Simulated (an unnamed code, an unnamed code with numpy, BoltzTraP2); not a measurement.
## KLuS2: polar coupling, polarons and model mobilities

Wanted: Fröhlich constants, polaron energies and a first estimate of mobilities in KLuS2.

Program: the unnamed code. Level of theory: DFT PBEsol, scalar-relativistic, plane waves, PAW. Results are calculated unless marked as measured.

Most raw output is cut from this account.

### 1. Starting point

The structure is trigonal, space group R-3m (No. 166). Conventional cell: a = 3.949 Å, b = 3.949 Å, c = 21.871 Å, α = 90.00°, β = 90.00°, γ = 120.00°. K has 6 S at 3.15 Å nearest. Lu has 6 S at 2.71 Å nearest. Nearest to S lie 3 Lu at 2.71 Å and 3 K at 3.15 Å. Farther neighbours and most contacts between anions are not listed.

### 2. Run at the given cell

The cell keeps its given size, so that the results do not carry the functional's error in volume. The ions relax in it.

Contents of input.yaml:

```yaml
crystal:
  lattice:
    - [1.9745, 1.139978, 7.290333]
    - [-1.9745, 1.139978, 7.290333]
    - [0.0, -2.279956, 7.290333]
  atoms:
    - { symbol: K, position: [1.0, 0.0, 0.0] }
    - { symbol: Lu, position: [0.5, 0.5, 0.5] }
    - { symbol: S, position: [0.23369, 0.23369, 0.23369] }
    - { symbol: S, position: [0.76631, 0.76631, 0.76631] }
kpoints:
  mp_grid: { grid: [9, 9, 9] }
hamiltonian:
  xc: pbesol
scf:
  occupations: { method: gaussian, width: 0.02 }
output:
  forces: true
  stress: true
  eigenvalues: true
  populations: true
  write_density: true
  write_potential: true
  elf: true
  volumetric_format: npy
relax:
  adjacent_minimum: "off"
  f_tol: 0.001
  max_steps: 60
```

Command:

```sh
$ dft run input.yaml --threads 2 --pin off --max-ram 5120MiB --backend cpu --events-out ev --progress --plain --runs-dir out
```

Elapsed: 21 s, on 2 threads of Intel Xeon Platinum 8488C (Sapphire Rapids), shared host; peak memory 0.56 GiB.

The steps of the relaxation:

| step | energy less that of the first step (eV) | largest force component (eV/Å) |
| --- | --- | --- |
| 1 | 0.0000 | 0.2000 |
| 2 | 0.0007 | 0.2150 |
| 3 | -0.0046 | 0.0001 |
| 4 | -0.0046 | 0.0001 |

Relaxation step 2 was tried and not accepted.

Forces are held to the 12 operations that the run works with; a distortion that breaks them can't arise in this run.

The atoms that moved most (Å):

| atom | dx | dy | dz | length |
| --- | --- | --- | --- | --- |
| S4 | 0.000 | 0.000 | 0.023 | 0.023 |
| S3 | 0.000 | 0.000 | -0.023 | 0.023 |

The relaxed structure:

```cif
data_structure
_symmetry_space_group_name_H-M 'P 1'
_symmetry_Int_Tables_number 1
_cell_length_a 7.6385
_cell_length_b 7.6385
_cell_length_c 7.6385
_cell_angle_alpha 29.961
_cell_angle_beta 29.961
_cell_angle_gamma 29.961
_cell_volume 98.46
loop_
_atom_site_label
_atom_site_type_symbol
_atom_site_fract_x
_atom_site_fract_y
_atom_site_fract_z
_atom_site_occupancy
K1 K 0.00000 0.00000 0.00000 1
Lu2 Lu 0.50000 0.50000 0.50000 1
S3 S 0.23264 0.23264 0.23264 1
S4 S 0.76736 0.76736 0.76736 1
```

This step gave:

| Property | Result |
| --- | --- |
| free energy | -17904.8371 eV |
| pressure | -1.295 GPa |
| energy per atom | -4476.2093 eV |
| volume per atom | 24.61 Å³ |
| VBM k | 0, 0, 0 |
| CBM k | 0.1111, -0.4444, -0.4444 |
| gap on the ground-state mesh | 2.223 eV |
| direct gap on the ground-state mesh | 3.069 eV |

The relaxation ends 1.1 meV an atom lower, with a largest force component of 1.3e-4 eV/Å.

### 3. Curvature at the band edges

The curvature is taken from levels at small steps around each extremum, in 13 directions and at two step lengths.

Contents of input.yaml:

```yaml
crystal:
  lattice:
    - [1.9744999078, 1.1399780533, 7.290333]
    - [-1.9744999078, 1.1399780533, 7.290333]
    - [0.0, -2.2799561065, 7.290333]
  atoms:
    - { symbol: K, position: [1.0, 0.0, 0.0] }
    - { symbol: Lu, position: [0.5, 0.5, 0.5] }
    - { symbol: S, position: [0.23264479, 0.23264479, 0.23264479] }
    - { symbol: S, position: [0.76735521, 0.76735521, 0.76735521] }
kpoints:
  mp_grid: { grid: [9, 9, 9] }
hamiltonian:
  xc: pbesol
scf:
  occupations: { method: gaussian, width: 0.01 }
  n_extra_bands: 10
output:
  eigenvalues: true
  eigenstates:
    kpoints:
      - [0.0, -0.5, -0.5]
      - [0.002514011, -0.502514011, -0.5]
      - [0.001451465, -0.498548535, -0.50290293]
      - [0.00928234, -0.49071766, -0.49071766]
      - [0.002804015, -0.500751334, -0.502052682]
      - [0.000751334, -0.502804015, -0.497947318]
      - [0.00834128, -0.495214069, -0.493436394]
      - [-0.004785931, -0.50834128, -0.506563606]
      [... 98 more points cut here ...]
checkpoint:
  read: start.run
  write: ck
  compress: false
  write_wavefunctions: false
  write_every: 100000
```

Wall time 7.6 s (2 threads); peak memory 0.55 GiB; 15 s of CPU time.

This step gave:

- free energy: -17904.8372 eV
- gap: 2.194 eV
- least direct gap at the extrema: 3.062 eV

Principal masses from central differences at 0.008 and 0.03 1/Å; none where several bands meet, where no mass tensor could be fitted or where the gap at the point is too small for a parabola. Band extrema:

| band | point | k1 | k2 | k3 | valleys in the zone | degeneracy | E - E_VBM (eV) | direct gap there (eV) | m1 (m_e) | m2 (m_e) | m3 (m_e) | DOS mass of one valley (m_e) | conductivity mass (m_e) | non-parabolicity (1/eV) |
| --- | --- | --- | --- | --- | --- | --- | --- | --- | --- | --- | --- | --- | --- | --- |
| conduction | F | 0 | -0.5 | -0.5 | 3 | 1 | 2.194 | 3.062 | 0.288 | 0.527 | 1.93 | 0.664 | 0.51 | - |
| valence | Γ | 0 | 0 | 0 | 1 | 2 | 0 | 3.437 | - | - | - | - | - | - |

The refined gap is 2.194 eV, 29 meV under the value on the ground-state mesh, which misses an extremum. Spin–orbit coupling is left out, and with these heavy atoms it can move the edges and change the masses.

### 4. Deformation potentials

Levels of different cells share no zero. Differences between bands need none; single edges are taken against a deep semicore band.

This step: DFT PBEsol, scalar-relativistic, plane waves, PAW (unnamed code with numpy post-processing).

Numbers from this step:

* modulus for uniform scaling (Voigt): 43.7 GPa
* conduction volume potential: 4.628 eV, from the deepest semicore band
* valence volume potential: 1.67 eV, from the deepest semicore band
* longitudinal constants: 94.1, 94.1, 76.8 GPa, along x, y and z of the run's Cartesian frame, ions relaxed
* effective acoustic potentials: 4.41, 2.28 eV, electrons and holes, as the scattering model takes them: the volume part, with a shear part where a uniaxial potential or b and d were obtained; below cubic symmetry the r.m.s. over the strain directions that were run, each counted once
* bulk modulus: 43.3 GPa
* volume deformation potential of the gap: 2.958 eV, dE_gap/dlnV
* pressure coefficient of the gap: -63.3 meV/GPa

Central differences at +-0.005; hydro per unit volume strain; mean over a degenerate set; potential at the nuclei: smooth potential under a Gaussian of 0.2 Å, mean over atoms; neither reference gives absolute potentials. Deformation, by row:

| strain | band | point | kx (Å⁻¹) | ky (Å⁻¹) | kz (Å⁻¹) | dE/d(strain), from the electrostatic potential at the nuclei (eV) | the same from the deepest semicore band (eV) | lowest branch less the mean (eV) | highest branch less the mean (eV) |
| --- | --- | --- | --- | --- | --- | --- | --- | --- | --- |
| hydro | conduction | F | 0.796 | 0.459 | -0.287 | - | 4.628 | - | - |
| hydro | valence | Γ | 0 | 0 | 0 | - | 1.67 | 0 | 0 |
| xx | conduction | F | 0.796 | 0.459 | -0.287 | - | 5.932 | - | - |
| xx | conduction | F | 0 | -0.919 | -0.287 | - | 5.31 | - | - |
| xx | valence | Γ | 0 | 0 | 0 | - | 1.59 | -2.094 | 2.094 |
| zz | conduction | F | 0.796 | 0.459 | -0.287 | - | 2.454 | - | - |
| zz | valence | Γ | 0 | 0 | 0 | - | 1.866 | 0 | 0 |

One per cent more volume, by uniform scaling, moves the gap of 2.19 eV by +30 meV.

### 5. Zone-centre phonons and dielectric response

Polar scattering is set by the two dielectric constants and the longitudinal optical modes, which linear response at the zone centre gives.

This step: DFT PBEsol, scalar-relativistic, plane waves, PAW (unnamed code).

input.yaml, the sections that differ from step 3:

```yaml
scf:
  occupations: { method: fixed }
output:
  eigenvalues: true
phonons:
  method: dfpt
  dielectric: true
  rigid_motions: translations
# crystal, kpoints, hamiltonian: as in step 3
# checkpoint: removed
```

Run time: 7.2 min. Hardware: 2 threads; peak memory 2.7 GiB; 14 min of CPU time.

Numbers from this step:

```yaml
free_energy: -17904.8371 eV
point_group: -3m
```

ε∞:

```
5.52 0.00 0.00
0.00 5.52 0.00
0.00 0.00 4.15
```

ε₀ (ions relaxed, fixed cell):

```
14.80  0.00  0.00
 0.00 14.80  0.00
 0.00  0.00  8.11
```

Born charge (rows field, columns displacement) (e), principal values of the symmetric part by kind of site:

| atom | atoms with these values | low | middle | high | mean |
| --- | --- | --- | --- | --- | --- |
| K1 | 1 | 1.01 | 1.01 | 1.79 | 1.27 |
| Lu2 | 1 | 1.71 | 4.25 | 4.25 | 3.41 |
| S3 | 2 | -2.63 | -2.63 | -1.75 | -2.34 |

In full for K1:

```
1.01 0.00 0.00
0.00 1.01 0.00
0.00 0.00 1.79
```

Transverse modes. Lines of the infrared spectrum (strongest = 100):

| position (cm⁻¹) | label | IR intensity ((D/A)^2/amu), degenerate modes summed, relative |
| --- | --- | --- |
| 94 | Eu | 0.3 |
| 153 | A2u | 10 |
| 175 | Eu | 100 |
| 213 | Eg | 0.0 |
| 235 | A2u | 16 |
| 273 | A1g | 0.0 |

No LO-TO term; unit eigenvectors of the mass-weighted matrix. The modes at Γ (shares of kinetic energy by element, %):

| mode | frequency (cm⁻¹) | symmetry | K % | Lu % | S % |
| --- | --- | --- | --- | --- | --- |
| 1 | 0.0 | - | 14 | 63 | 23 |
| 2 | 0.0 | - | 14 | 63 | 23 |
| 3 | 0.0 | - | 14 | 63 | 23 |
| 4 | 93.5 | Eu | 79 | 21 | 0 |
| 5 | 93.5 | Eu | 79 | 21 | 0 |
| 6 | 152.8 | A2u | 86 | 9 | 6 |
| 7 | 174.6 | Eu | 7 | 16 | 77 |
| 8 | 174.6 | Eu | 7 | 16 | 77 |
| 9 | 212.9 | Eg | 0 | 0 | 100 |
| 10 | 212.9 | Eg | 0 | 0 | 100 |
| 11 | 235.0 | A2u | 0 | 28 | 71 |
| 12 | 272.9 | A1g | 0 | 0 | 100 |

Displacements in mode 4 (93.5 cm⁻¹), the largest set to 1:
```
K1   0.00  1.00  0.00
Lu2  0.00 -0.24  0.00
S3   0.00  0.05  0.00
S4   0.00  0.05  0.00
```

Displacements in mode 12 (272.9 cm⁻¹), the largest set to 1:
```
K1   0.00  0.00  0.00
Lu2  0.00  0.00  0.00
S3   0.00  0.00 -1.00
S4   0.00  0.00  1.00
```

The ions raise the dielectric constant from 5.06 to 12.6, as means over the axes. At Γ itself the modes leave out the LO-TO term; with it the longitudinal polar modes lie above their transverse partners.

### 6. Models fed with these numbers

The masses and dielectric data now enter closed formulas: Feynman's polaron for polar coupling, and, with the potentials and the stiffness, relaxation times for acoustic, polar and impurity scattering.

This step: DFT PBEsol, scalar-relativistic, plane waves, PAW (unnamed code with numpy post-processing).

This step gave:

| Property | Result |
| --- | --- |
| electron hydrogenic level | 43.9 meV, effective-mass donor or acceptor, conductivity mass and static constant |
| electron bohr radius | 13 Å |
| Fröhlich estimate of the gap shift | -145.3 meV, zero-point, weak-coupling estimate |

Parabolic valleys; elastic rates added, polar scattering with in-scattering (Rode's ladder). Electrons at 300 K, model:

| n = N_ionised (cm^-3) | mobility (cm²/Vs) | \|S\| (uV/K) | conductivity (S/cm) | power factor (uW/cm K²) |
| --- | --- | --- | --- | --- |
| 1.00e15 | 44.3 | 1097 | 0.0071 | 0.00855 |
| 1.00e16 | 44.2 | 899 | 0.0707 | 0.0572 |
| 1.00e17 | 43.1 | 702 | 0.691 | 0.341 |
| 1.00e18 | 39.4 | 511 | 6.31 | 1.65 |
| 1.00e19 | 33.7 | 324 | 54 | 5.66 |
| 1.00e20 | 31.2 | 153 | 500 | 11.6 |

Parabolic valleys; elastic rates added, polar scattering with in-scattering (Rode's ladder). Holes at 300 K, model:

| n = N_ionised (cm^-3) | mobility (cm²/Vs) | \|S\| (uV/K) | conductivity (S/cm) | power factor (uW/cm K²) |
| --- | --- | --- | --- | --- |
| 1.00e15 | 25.1 | 1111 | 0.00402 | 0.00496 |
| 1.00e16 | 25 | 912 | 0.0401 | 0.0334 |
| 1.00e17 | 24.6 | 715 | 0.394 | 0.202 |
| 1.00e18 | 22.7 | 523 | 3.64 | 0.996 |
| 1.00e19 | 19.4 | 337 | 31 | 3.52 |
| 1.00e20 | 17.5 | 164 | 281 | 7.58 |

Isotropic Froehlich model, one effective LO mode; binding, v, w, mass and radius near 0 K, while the mobility takes v and w at 300 K. Polarons, by row:

| carrier | Froehlich alpha | alpha hw (meV) | Feynman binding energy (meV) | v | w | model mass v²/w² (band masses) | radius (Å) | Hellwarth mobility at 300 K (cm²/Vs) |
| --- | --- | --- | --- | --- | --- | --- | --- | --- |
| electron | 1.91 | 65.9 | 68 | 3.18 | 2.68 | 1.41 | 23.2 | 26.1 |
| hole | 2.3 | 79.4 | 82.4 | 3.25 | 2.62 | 1.53 | 17.4 | 13.1 |

300 K, model. Table of mobility by carriers; values in cm²/Vs:

| carriers (cm^-3) | electron, mobility | hole, mobility |
| --- | --- | --- |
| 1.0e15 | 44.3 | 25.1 |
| 1.0e16 | 44.2 | 25 |
| 1.0e17 | 43.1 | 24.6 |
| 1.0e18 | 39.4 | 22.7 |
| 1.0e19 | 33.7 | 19.4 |
| 1.0e20 | 31.2 | 17.5 |

Models at n = N_ionised = 1e16 cm^-3; no intervalley or optical deformation scattering. The electron mobility by temperature; values in cm²/Vs:

| temperature (K) | Hellwarth polaron | acoustic | polar optical | impurity | total |
| --- | --- | --- | --- | --- | --- |
| 100 | 197 | 5220 | 1050 | 13600 | 735 |
| 150 | 69.2 | 2840 | 234 | 22100 | 205 |
| 200 | 42.1 | 1850 | 105 | 31400 | 96.8 |
| 300 | 26.1 | 1010 | 46.6 | 51900 | 44.2 |
| 400 | 20.5 | 653 | 31.8 | 74800 | 30.1 |
| 500 | 17.6 | 467 | 25.6 | 99500 | 24 |
| 700 | 14.5 | 282 | 20 | 1.5e5 | 18.4 |

Models at n = N_ionised = 1e16 cm^-3; no intervalley or optical deformation scattering. Hole mobility against temperature; values in cm²/Vs:

| temperature (K) | Hellwarth polaron | acoustic | polar optical | impurity | total |
| --- | --- | --- | --- | --- | --- |
| 100 | 98.2 | 7400 | 577 | 10200 | 469 |
| 150 | 34.4 | 4030 | 129 | 16700 | 120 |
| 200 | 21 | 2620 | 57.5 | 23800 | 55.5 |
| 300 | 13.1 | 1420 | 25.6 | 39700 | 25 |
| 400 | 10.4 | 925 | 17.5 | 57300 | 17.1 |
| 500 | 9 | 662 | 14.1 | 76300 | 13.7 |
| 700 | 7.5 | 400 | 11 | 1.2e5 | 10.6 |

Formulas: α = (e²/4πε₀ħ)(1/ε∞ − 1/ε₀)√(m/2ħω) with the density-of-states mass of one valley; Feynman's variational v and w at temperature (Ōsaka), with Hellwarth's mobility on the conductivity mass; acoustic rate ∝ D² kT g(E)/C; Brooks–Herring impurities; elastic rates added at each energy, and the polar term solved with its in-scattering on Rode's ladder of energies E ± ħω; hydrogenic level 13.6 eV · m/ε₀² on the conductivity mass. The relaxation-time rows were computed again from the same inputs, since a first pass had left out the in-scattering and read low.

The models took:

| Quantity | Value |
| --- | --- |
| masses from | DFT PBEsol, scalar-relativistic, plane waves, PAW  |
| coupling from | DFT PBEsol, scalar-relativistic, plane waves, PAW  |
| ε∞ | 5.065  |
| ε static | 12.57  |
| LO energy | 34.58 meV, effective (Hellwarth-Biaggio B) |
| longitudinal modulus | 88.3 GPa |
| potential reference | deepest semicore band  |
| electron DOS mass | 0.664 m_e, one valley and band |
| electron conductivity mass | 0.51 m_e |
| electron valleys or bands | 3  |
| electron deformation potential | 4.41 eV (0.5 at least) |
| hole DOS mass | 0.964 m_e, one valley and band |
| hole conductivity mass | 0.77 m_e |
| hole valleys or bands | 2  |
| hole deformation potential | 2.28 eV (0.5 at least) |

### 7. Outcome

| Property | Result |
| --- | --- |
| electron polaron | α = 1.91, binding 68 meV, Hellwarth mobility (polar modes) 26.1 cm²/Vs at 300 K |
| hole polaron | α = 2.3, binding 82.4 meV, Hellwarth mobility (polar modes) 13.1 cm²/Vs at 300 K |
| electron mobility, model, 300 K, 1e17 cm⁻³ | 43.1 cm²/Vs |
| hole mobility, model, 300 K, 1e17 cm⁻³ | 24.6 cm²/Vs |
| electron hydrogenic level | 43.9 meV, effective-mass donor or acceptor, conductivity mass and static constant |
| electron bohr radius | 13 Å |
| Fröhlich estimate of the gap shift | -145.3 meV, zero-point, weak-coupling estimate |

The relaxation-time mobilities include in-scattering, computed again from the inputs after a first pass without it. Both carriers couple with intermediate strength, and form large polarons of raised mass. The continuum model cannot tell whether a carrier traps itself on a few atoms, as holes do in many halides and oxides. Two models stand side by side: the polaron model dresses the carrier and counts polar modes alone, while the relaxation-time model keeps the bare mass and adds acoustic and impurity scattering, so their mobilities need not agree. Hellwarth's formula also reads low where kT is well under the phonon energy, by about 3kT/2ħω. For electrons at 300 K and 1e16 cm⁻³ the polar optical scattering limits the model's mobility. For holes at 300 K and 1e16 cm⁻³ the polar optical scattering limits the model's mobility. The masses differ strongly by direction, which one averaged mobility hides. These are closed-form models on parabolic, isotropic bands, good for trends. They leave out intervalley, optical deformation and piezoelectric scattering, so where polar coupling is weak the mobilities can be several times too high, for holes up to ten times. Semilocal functionals usually give gaps that are too small, and light masses that are too light along with them. Spin–orbit coupling is left out, which can shift and split bands of the heavier elements. The cell is held at the given size, where this functional leaves a pressure of -1.3 GPa; gaps, masses and elastic constants belong to that cell. Below cubic symmetry pressure strains the axes unequally, so the pressure coefficient is built from the potentials along the axes and differs from −a/B.

[Launcher and loader lines and one remark on files are left out of these logs.]

[Logs are printed without paths, hosts, clocks, repeated set-up lines and the standing remarks that a program may print on its own settings, such as how far it seeks lower states.]

[Hosts, paths, dates, database ids (printed as entryN), source tags and the programs' standing remarks are cut or masked in the printed files.]
